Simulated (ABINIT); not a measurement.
# Cl (Cmce): G0W0 with ABINIT, start to end, part 2 of 3

How does a plane-wave GW calculation on Cl (Cmce) run from the first input to the gap?

ABINIT 10.8.3; PBE and many-body steps on it, plane waves. Known limits of the many-body steps: not at the basis limit; coarse k mesh.

So far. Step 2 (Ground state): The gap is indirect, with the least direct gap 0.06 eV higher.

### 3. Bands along the symmetry lines

Level of this step: DFT, PBE, plane waves, norm-conserving pseudopotentials (ABINIT).

The cheap functional maps the bands first; the places of the edges decide which points the dearer methods must see.

run.abi reads:

```
acell 3*1.0 Angstrom
rprim 
  3.145000000000 -2.250000000000 0.000000000000
  3.145000000000 2.250000000000 0.000000000000
  0.000000000000 0.000000000000 8.210000000000
ntypat 1
znucl 17
natom 4
typat 1 1 1 1
xred 
  0.870000000000 0.130000000000 0.100000000000
  0.630000000000 0.370000000000 0.600000000000
  0.130000000000 0.870000000000 0.900000000000
  0.370000000000 0.630000000000 0.400000000000
pp_dirpath "pseudos"
pseudos "Cl.upf"
ecut 25
iscf -2
irdden 1
kptopt 0
nkpt 92
kpt 
  0.00000000 0.00000000 0.00000000
  0.06250000 0.06250000 0.00000000
  0.12500000 0.12500000 0.00000000
  0.18750000 0.18750000 0.00000000
  0.25000000 0.25000000 0.00000000
  0.31250000 0.31250000 0.00000000
  0.37500000 0.37500000 0.00000000
  0.43750000 0.43750000 0.00000000
  0.50000000 0.50000000 0.00000000
  0.48474461 0.51525539 0.00000000
  0.46948923 0.53051077 0.00000000
  0.45423384 0.54576616 0.00000000
  0.43897845 0.56102155 0.00000000
  0.42372307 0.57627693 0.00000000
  0.40846768 0.59153232 0.00000000
  0.39321230 0.60678770 0.00000000
  0.37795691 0.62204309 0.00000000
  -0.37795691 0.37795691 0.00000000
  -0.33071230 0.33071230 0.00000000
  -0.28346768 0.28346768 0.00000000
  -0.23622307 0.23622307 0.00000000
  -0.18897845 0.18897845 0.00000000
  -0.14173384 0.14173384 0.00000000
  -0.09448923 0.09448923 0.00000000
  -0.04724461 0.04724461 0.00000000
  0.00000000 0.00000000 0.00000000
  0.00000000 0.00000000 0.06250000
  0.00000000 0.00000000 0.12500000
  0.00000000 0.00000000 0.18750000
  0.00000000 0.00000000 0.25000000
  0.00000000 0.00000000 0.31250000
  0.00000000 0.00000000 0.37500000
  0.00000000 0.00000000 0.43750000
  0.00000000 0.00000000 0.50000000
  -0.04724461 0.04724461 0.50000000
  -0.09448923 0.09448923 0.50000000
  -0.14173384 0.14173384 0.50000000
  -0.18897845 0.18897845 0.50000000
  -0.23622307 0.23622307 0.50000000
  -0.28346768 0.28346768 0.50000000
  -0.33071230 0.33071230 0.50000000
  -0.37795691 0.37795691 0.50000000
  0.37795691 0.62204309 0.50000000
  0.39321230 0.60678770 0.50000000
  0.40846768 0.59153232 0.50000000
  0.42372307 0.57627693 0.50000000
  0.43897845 0.56102155 0.50000000
  0.45423384 0.54576616 0.50000000
  0.46948923 0.53051077 0.50000000
  0.48474461 0.51525539 0.50000000
  0.50000000 0.50000000 0.50000000
  0.50000000 0.50000000 0.43750000
  0.50000000 0.50000000 0.37500000
  0.50000000 0.50000000 0.31250000
  0.50000000 0.50000000 0.25000000
  0.50000000 0.50000000 0.18750000
  0.50000000 0.50000000 0.12500000
  0.50000000 0.50000000 0.06250000
  0.50000000 0.50000000 0.00000000
  0.00000000 0.00000000 0.00000000
  0.00000000 0.06250000 0.00000000
  0.00000000 0.12500000 0.00000000
  0.00000000 0.18750000 0.00000000
  0.00000000 0.25000000 0.00000000
  0.00000000 0.31250000 0.00000000
  0.00000000 0.37500000 0.00000000
  0.00000000 0.43750000 0.00000000
  0.00000000 0.50000000 0.00000000
  0.00000000 0.50000000 0.06250000
  0.00000000 0.50000000 0.12500000
  0.00000000 0.50000000 0.18750000
  0.00000000 0.50000000 0.25000000
  0.00000000 0.50000000 0.31250000
  0.00000000 0.50000000 0.37500000
  0.00000000 0.50000000 0.43750000
  0.00000000 0.50000000 0.50000000
  0.00000000 0.43750000 0.50000000
  0.00000000 0.37500000 0.50000000
  0.00000000 0.31250000 0.50000000
  0.00000000 0.25000000 0.50000000
  0.00000000 0.18750000 0.50000000
  0.00000000 0.12500000 0.50000000
  0.00000000 0.06250000 0.50000000
  0.00000000 0.00000000 0.50000000
  0.06250000 0.06250000 0.50000000
  0.12500000 0.12500000 0.50000000
  0.18750000 0.18750000 0.50000000
  0.25000000 0.25000000 0.50000000
  0.31250000 0.31250000 0.50000000
  0.37500000 0.37500000 0.50000000
  0.43750000 0.43750000 0.50000000
  0.50000000 0.50000000 0.50000000
istwfk *1
nband 21
nbdbuf 2
tolwfr 1e-08
nstep 40
prtwf 0
prtvol 0
indata_prefix "in"
outdata_prefix "out"
tmpdata_prefix "tmp"
```

Started as:

```sh
$ OMP_NUM_THREADS=1 mpirun -n 8 abinit run.abi > log
```

Numbers of over 12 decimals in the logs are rounded to 6 here.

What it wrote:

```text
.Version 10.8.3 of ABINIT. v10.8.2 released Aug 2026.

 Symmetries : space group Cm c a (# 64); Bravais oC (1-face-center ortho.)
[... echo of the input left out ...]
== DATASET  1 ==================================================================
-   mpi_nproc: 8, omp_nthreads: 1 (-1 if OMP is not activated)

--- !DatasetInfo
iteration_state: {dtset: 1, }
dimensions: {natom: 4, nkpt: 92, mband: 21, nsppol: 1, nspinor: 1, nspden: 1, mpw: 4726, }
cutoff_energies: {ecut:  25.0, pawecutdg:  -1.0, }
electrons: {nelect:   2.80000000E+01, charge:   0.00000000E+00, occopt:   1.00000000E+00, tsmear:   1.00000000E-02, }

 Real(R)+Recip(G) space primitive vectors, cartesian coordinates (Bohr,Bohr^-1):
 R(1)=  5.9431887 -4.2518838  0.0000000  G(1)=  0.0841299 -0.1175949  0.0000000
 R(2)=  5.9431887  4.2518838  0.0000000  G(2)=  0.0841299  0.1175949  0.0000000
 R(3)=  0.0000000  0.0000000 15.5146515  G(3)=  0.0000000  0.0000000  0.0644552
 Unit cell volume ucvol=  7.8410265E+02 bohr^3
 Angles (23,13,12)=  9.00000000E+01  9.00000000E+01  7.11614758E+01 degrees

 getcut: wavevector=  0.0000  0.0000  0.0000  ngfft=  36  36  72
         ecut(hartree)=     25.000   => boxcut(ratio)=   2.06184

--- Pseudopotential description ------------------------------------------------
- Cl Generated using ONCVPSP code by D. R. Hamann
- 17.00000   7.00000  171031                  znucl, zion, pspdat
12 -101130 2 -1 1028                          pspcod,pspxc,lmax,lloc,mmax
     nproj     2     2     2
  pspatm : epsatm=    9.12776517
         --- l  ekb(1:nproj) -->
             0    8.139296    0.698720
             1    3.821713    1.107519
             2   -2.938609   -0.805455
 pspatm: atomic psp has been read  and splines computed

--------------------------------------------------------------------------------

================================================================================
 prteigrs : about to open file out_EIG
 Non-SCF case, kpt    1 (  0.00000  0.00000  0.00000), residuals and eigenvalues=
  9.10E-09  4.36E-09  3.03E-09  2.84E-09  2.33E-09  3.46E-09  6.47E-09  4.11E-09
  2.64E-09  3.58E-09  8.63E-09  6.28E-09  3.92E-09  5.99E-09  2.47E-09  8.22E-09
  9.45E-09  7.05E-09  9.02E-09  1.59E-05  1.13E-05
 -6.4091E-01 -6.3353E-01 -4.9406E-01 -4.7435E-01 -2.2600E-01 -1.9657E-01
 -1.2661E-01 -1.2203E-01 -1.0941E-01 -1.0909E-01 -5.6008E-02 -4.5071E-02
 -3.5652E-02 -3.2335E-02  6.0461E-02  8.1125E-02  2.2390E-01  2.4601E-01
[...]
Non-SCF case, kpt    2 (  0.06250  0.06250  0.00000), residuals and eigenvalues=
  8.20E-09  9.68E-09  3.71E-09  9.17E-09  7.66E-09  2.11E-09  3.67E-09  3.61E-09
[...]
5.04E-09  8.87E-09  9.11E-09  2.42E-05  3.23E-05
[...]
Non-SCF case, kpt    3 (  0.12500  0.12500  0.00000), residuals and eigenvalues=
[...]
2.71E-09  8.35E-09  2.97E-09  8.64E-06  3.91E-04
[...]
Non-SCF case, kpt   91 (  0.43750  0.43750  0.50000), residuals and eigenvalues=
[...]
Non-SCF case, kpt   92 (  0.50000  0.50000  0.50000), residuals and eigenvalues=
[...]
-1.6293E-01 -1.6293E-01 -1.3168E-01 -1.3168E-01 -5.6040E-02 -5.6040E-02
 -4.7061E-02 -4.7061E-02  6.4366E-02  6.4366E-02  2.9807E-01  2.9807E-01
[...]
--- !ResultsGS
iteration_state: {dtset: 1, }
comment   : Summary of ground state results
lattice_vectors:
- [  5.9431887,  -4.2518838,   0.0000000, ]
- [  5.9431887,   4.2518838,   0.0000000, ]
- [  0.0000000,   0.0000000,  15.5146515, ]
lattice_lengths: [   7.30753,    7.30753,   15.51465, ]
lattice_angles: [ 90.000,  90.000,  71.161, ] # degrees, (23, 13, 12)
lattice_volume:   7.8410265E+02
convergence: {deltae:  0.000E+00, res2:  0.000E+00, residm:  9.980E-09, diffor:  0.000E+00, }
etotal    :  -6.55896272E+01
entropy   :   0.00000000E+00
fermie    :  -3.02756789E-02
cartesian_stress_tensor: null
pressure_GPa: null
xred      :
- [  8.7000E-01,   1.3000E-01,   1.0000E-01, Cl]
- [  6.3000E-01,   3.7000E-01,   6.0000E-01, Cl]
- [  1.3000E-01,   8.7000E-01,   9.0000E-01, Cl]
- [  3.7000E-01,   6.3000E-01,   4.0000E-01, Cl]
cartesian_forces: null
force_length_stats: {min: null, max: null, mean: null, }

 Integrated electronic density in atomic spheres:
 ------------------------------------------------
 Atom  Sphere_radius  Integrated_density
[...]
================================================================================

 ----iterations are completed or convergence reached----

 Mean square residual over all n,k,spin=   54.933E-10; max=  99.800E-10
 reduced coordinates (array xred) for    4 atoms
[...]
0.130000000000      0.870000000000      0.900000000000
       0.370000000000      0.630000000000      0.400000000000

 cartesian coordinates (angstrom) at end:
    1      3.145000    -1.665000     0.821000
    2      3.145000    -0.585000     4.926000
    3      3.145000     1.665000     7.389000
    4      3.145000     0.585000     3.284000
 length scales=  1.889726125908  1.889726125908  1.889726125908 bohr
              =  1.000000000000  1.000000000000  1.000000000000 angstroms
 prteigrs : about to open file out_EIG
 Eigenvalues (hartree) for nkpt=  92  k points:
 kpt#   1, nband= 21, wtk=  1.00000, kpt=  0.0000  0.0000  0.0000 (reduced coord)
[...]
kpt#   2, nband= 21, wtk=  1.00000, kpt=  0.0625  0.0625  0.0000 (reduced coord)
[...]
kpt#   3, nband= 21, wtk=  1.00000, kpt=  0.1250  0.1250  0.0000 (reduced coord)
[...]
kpt#  91, nband= 21, wtk=  1.00000, kpt=  0.4375  0.4375  0.5000 (reduced coord)
[...]
0.29925    0.29925    0.33074    0.33075    0.34904
 kpt#  92, nband= 21, wtk=  1.00000, kpt=  0.5000  0.5000  0.5000 (reduced coord)
  -0.62997   -0.62997   -0.48167   -0.48167   -0.21248   -0.21248   -0.16293   -0.16293
  -0.13168   -0.13168   -0.05604   -0.05604   -0.04706   -0.04706    0.06437    0.06437
   0.29807    0.29807    0.33103    0.33104    0.34782

== END DATASET(S) ==============================================================
================================================================================

 -outvars: echo values of variables after computation  --------
            nband          21
             nkpt          92
          spgroup          64
 [... the other variables as echoed above ...]

 Calculation completed.
```

Elapsed: 20 s, on 8 MPI ranks of Arm Neoverse V1, shared host; peak memory 0.71 GiB; 2.6 min of CPU time.

Numbers from this step:

```
gap                        : 2.457 eV
k of the valence top       : 0.5, 0.5, 0
k of the conduction bottom : -0.0945, 0.0945, 0
least direct gap           : 2.515 eV
```

The gap is 2.457 eV, −0.012 eV from the run before at this level.

The electronic bands at the labelled points (eV, zero at the top of the highest filled band):

```
     point  band 11  band 12  band 13  band 14  band 15  band 16  band 17  band 18
         Γ    -0.70    -0.40    -0.15    -0.06     2.47     3.03     6.92     7.52
   halfway    -0.71    -0.45    -0.37    -0.07     2.55     2.88     8.41     8.55
         Y    -0.96    -0.89    -0.36     0.00     2.55     2.74     8.58     8.67
   halfway    -0.93    -0.81    -0.31     0.00     2.55     2.75     8.37     8.91
        F0    -0.84    -0.66    -0.21    -0.01     2.60     2.78     8.52     9.16
jump to Δ0    -0.84    -0.66    -0.21    -0.01     2.60     2.78     8.52     9.16
   halfway    -0.40    -0.30    -0.24    -0.05     2.64     2.98     8.22     8.70
         Γ    -0.70    -0.40    -0.15    -0.06     2.47     3.03     6.92     7.52
   halfway    -0.70    -0.49    -0.13    -0.07     2.51     2.91     7.11     7.57
         Z    -0.64    -0.64    -0.10    -0.10     2.67     2.67     7.46     7.46
   halfway    -0.22    -0.22    -0.14    -0.14     2.77     2.77     8.31     8.31
        B0    -0.41    -0.41    -0.40    -0.40     2.68     2.68     9.21     9.21
jump to G0    -0.41    -0.41    -0.40    -0.40     2.68     2.68     9.21     9.21
   halfway    -0.61    -0.61    -0.44    -0.44     2.61     2.61     8.99     8.99
         T    -0.70    -0.70    -0.46    -0.46     2.58     2.58     8.93     8.93
   halfway    -0.85    -0.80    -0.47    -0.13     2.54     2.68     8.67     8.79
         Y    -0.96    -0.89    -0.36     0.00     2.55     2.74     8.58     8.67
 jump to Γ    -0.70    -0.40    -0.15    -0.06     2.47     3.03     6.92     7.52
   halfway    -0.42    -0.30    -0.25    -0.15     2.54     2.97     7.90     8.17
         S    -0.51    -0.51    -0.15    -0.15     2.85     2.85     8.30     8.30
   halfway    -0.46    -0.46    -0.09    -0.09     2.80     2.80     8.40     8.40
         R    -0.43    -0.43     0.00     0.00     2.75     2.75     8.52     8.52
   halfway    -0.39    -0.39    -0.16    -0.16     2.75     2.75     8.05     8.05
         Z    -0.64    -0.64    -0.10    -0.10     2.67     2.67     7.46     7.46
   halfway    -0.71    -0.71    -0.18    -0.18     2.66     2.66     8.76     8.76
         T    -0.70    -0.70    -0.46    -0.46     2.58     2.58     8.93     8.93
```

### 4. Empty states on the mesh, 4×4×1 mesh, 99 bands

The sums over transitions need many empty states on a uniform mesh; this step solves for them.

run.abi reads:

```
acell 3*1.0 Angstrom
rprim 
  3.145000000000 -2.250000000000 0.000000000000
  3.145000000000 2.250000000000 0.000000000000
  0.000000000000 0.000000000000 8.210000000000
ntypat 1
znucl 17
natom 4
typat 1 1 1 1
xred 
  0.870000000000 0.130000000000 0.100000000000
  0.630000000000 0.370000000000 0.600000000000
  0.130000000000 0.870000000000 0.900000000000
  0.370000000000 0.630000000000 0.400000000000
pp_dirpath "pseudos"
pseudos "Cl.upf"
ecut 25
ngkpt 4 4 1
nshiftk 1
shiftk 0 0 0
kptopt 1
chksymbreak 0
iscf -2
irdden 1
istwfk *1
nband 99
nbdbuf 8
tolwfr 1e-09
nstep 60
prtvol 0
indata_prefix "in"
outdata_prefix "out"
tmpdata_prefix "tmp"
```

What it wrote:

```text
.Version 10.8.3 of ABINIT. v10.8.2 released Aug 2026.

 Symmetries : space group Cm c a (# 64); Bravais oC (1-face-center ortho.)
[... echo of the input left out ...]
== DATASET  1 ==================================================================
-   mpi_nproc: 8, omp_nthreads: 1 (-1 if OMP is not activated)
-    --> not optimal distribution: autoparal keyword recommended in input file <--

--- !DatasetInfo
iteration_state: {dtset: 1, }
dimensions: {natom: 4, nkpt: 7, mband: 99, nsppol: 1, nspinor: 1, nspden: 1, mpw: 4689, }
cutoff_energies: {ecut:  25.0, pawecutdg:  -1.0, }
electrons: {nelect:   2.80000000E+01, charge:   0.00000000E+00, occopt:   1.00000000E+00, tsmear:   1.00000000E-02, }

 Real(R)+Recip(G) space primitive vectors, cartesian coordinates (Bohr,Bohr^-1):
 R(1)=  5.9431887 -4.2518838  0.0000000  G(1)=  0.0841299 -0.1175949  0.0000000
 R(2)=  5.9431887  4.2518838  0.0000000  G(2)=  0.0841299  0.1175949  0.0000000
 R(3)=  0.0000000  0.0000000 15.5146515  G(3)=  0.0000000  0.0000000  0.0644552
 Unit cell volume ucvol=  7.8410265E+02 bohr^3
 Angles (23,13,12)=  9.00000000E+01  9.00000000E+01  7.11614758E+01 degrees

 getcut: wavevector=  0.0000  0.0000  0.0000  ngfft=  36  36  72
         ecut(hartree)=     25.000   => boxcut(ratio)=   2.06184

--- Pseudopotential description ------------------------------------------------
- Cl Generated using ONCVPSP code by D. R. Hamann
- 17.00000   7.00000  171031                  znucl, zion, pspdat
12 -101130 2 -1 1028                          pspcod,pspxc,lmax,lloc,mmax
     nproj     2     2     2
  pspatm : epsatm=    9.12776517
         --- l  ekb(1:nproj) -->
             0    8.139296    0.698720
             1    3.821713    1.107519
             2   -2.938609   -0.805455
 pspatm: atomic psp has been read  and splines computed

--------------------------------------------------------------------------------

================================================================================
 prteigrs : about to open file out_EIG
 Non-SCF case, kpt    1 (  0.00000  0.00000  0.00000), residuals and eigenvalues=
  1.56E-10  1.25E-10  2.31E-10  2.42E-10  2.38E-10  2.90E-10  2.17E-10  2.75E-10
  2.75E-10  4.03E-10  1.85E-10  4.09E-10  3.39E-10  3.33E-10  6.76E-10  3.39E-10
  4.47E-11  3.30E-10  5.35E-10  1.89E-10  1.13E-10  1.62E-10  5.13E-10  1.11E-10
[...]
-6.4091E-01 -6.3353E-01 -4.9406E-01 -4.7435E-01 -2.2600E-01 -1.9657E-01
 -1.2661E-01 -1.2203E-01 -1.0941E-01 -1.0909E-01 -5.6008E-02 -4.5071E-02
 -3.5652E-02 -3.2335E-02  6.0461E-02  8.1125E-02  2.2390E-01  2.4601E-01
[...]
1.3899E+00  1.4379E+00  1.4601E+00  1.4720E+00  1.4810E+00  1.5387E+00
  1.5406E+00  1.5443E+00  1.5571E+00  1.5631E+00  1.5699E+00  1.5711E+00
[...]
prteigrs : prtvol=0 or 1, do not print more k-points.

--- !ResultsGS
iteration_state: {dtset: 1, }
comment   : Summary of ground state results
lattice_vectors:
- [  5.9431887,  -4.2518838,   0.0000000, ]
- [  5.9431887,   4.2518838,   0.0000000, ]
- [  0.0000000,   0.0000000,  15.5146515, ]
lattice_lengths: [   7.30753,    7.30753,   15.51465, ]
lattice_angles: [ 90.000,  90.000,  71.161, ] # degrees, (23, 13, 12)
lattice_volume:   7.8410265E+02
convergence: {deltae:  0.000E+00, res2:  0.000E+00, residm:  9.937E-10, diffor:  0.000E+00, }
etotal    :  -6.55896272E+01
entropy   :   0.00000000E+00
fermie    :  -3.02756789E-02
cartesian_stress_tensor: null
pressure_GPa: null
xred      :
- [  8.7000E-01,   1.3000E-01,   1.0000E-01, Cl]
- [  6.3000E-01,   3.7000E-01,   6.0000E-01, Cl]
- [  1.3000E-01,   8.7000E-01,   9.0000E-01, Cl]
- [  3.7000E-01,   6.3000E-01,   4.0000E-01, Cl]
cartesian_forces: null
force_length_stats: {min: null, max: null, mean: null, }

 Integrated electronic density in atomic spheres:
 ------------------------------------------------
 Atom  Sphere_radius  Integrated_density
[...]
================================================================================

 ----iterations are completed or convergence reached----

 Mean square residual over all n,k,spin=   42.001E-11; max=  99.372E-11
 reduced coordinates (array xred) for    4 atoms
[...]
0.370000000000      0.630000000000      0.400000000000

 cartesian coordinates (angstrom) at end:
    1      3.145000    -1.665000     0.821000
    2      3.145000    -0.585000     4.926000
    3      3.145000     1.665000     7.389000
    4      3.145000     0.585000     3.284000
 length scales=  1.889726125908  1.889726125908  1.889726125908 bohr
              =  1.000000000000  1.000000000000  1.000000000000 angstroms
 prteigrs : about to open file out_EIG
 Eigenvalues (hartree) for nkpt=   7  k points:
 kpt#   1, nband= 99, wtk=  0.06250, kpt=  0.0000  0.0000  0.0000 (reduced coord)
[...]
1.36020    1.36871    1.38526    1.38578    1.38988    1.43786    1.46010    1.47204
   1.48100    1.53866    1.54060    1.54433    1.55707    1.56311    1.56991    1.57107
   1.58999    1.59264    1.59982
 prteigrs : prtvol=0 or 1, do not print more k-points.

== END DATASET(S) ==============================================================
================================================================================

 -outvars: echo values of variables after computation  --------
            nband          99
             nkpt           7
          spgroup          64
 [... the other variables as echoed above ...]

 Calculation completed.
```

It took 14 s on 8 MPI ranks; peak memory 0.65 GiB; 1.9 min of CPU time.

Numbers from this step:

| Property | Result |
| --- | --- |
| gap | 2.469 eV |
| k of the valence top | 0.5, 0.5, 0 |
| k of the conduction bottom | 0, 0, 0 |
| least direct gap | 2.525 eV |
| k points computed | 7 |
| lowest point of the top converged band, above the valence top | 39.76 eV |

On this mesh the gap is 2.469 eV.

(Part 2 of 3 ends here.)

[Paths, hosts, dates, memory and timing lines, banners, echoed tables and standing remarks are left out of the program output.]

[Logs are printed without paths, hosts, clocks, repeated set-up lines and the standing remarks that a program may print on its own settings, such as how far it seeks lower states.]

[Runs of the session that timed out or met a known fault of the program may be left out.]

[Hosts, paths, dates, database ids (printed as entryN), source tags and the programs' standing remarks are cut or masked in the printed files.]

[G0W0 gaps are taken among the corrected bands and points alone; a level outside them can change the order at an edge.]

[Where the unnamed code stands beside ABINIT at settings called matched, ABINIT's density can come from a denser mesh and the files from another edition; pairs whose starting gaps differed by over 0.03 eV were left out, so agreement reads better than it is.]
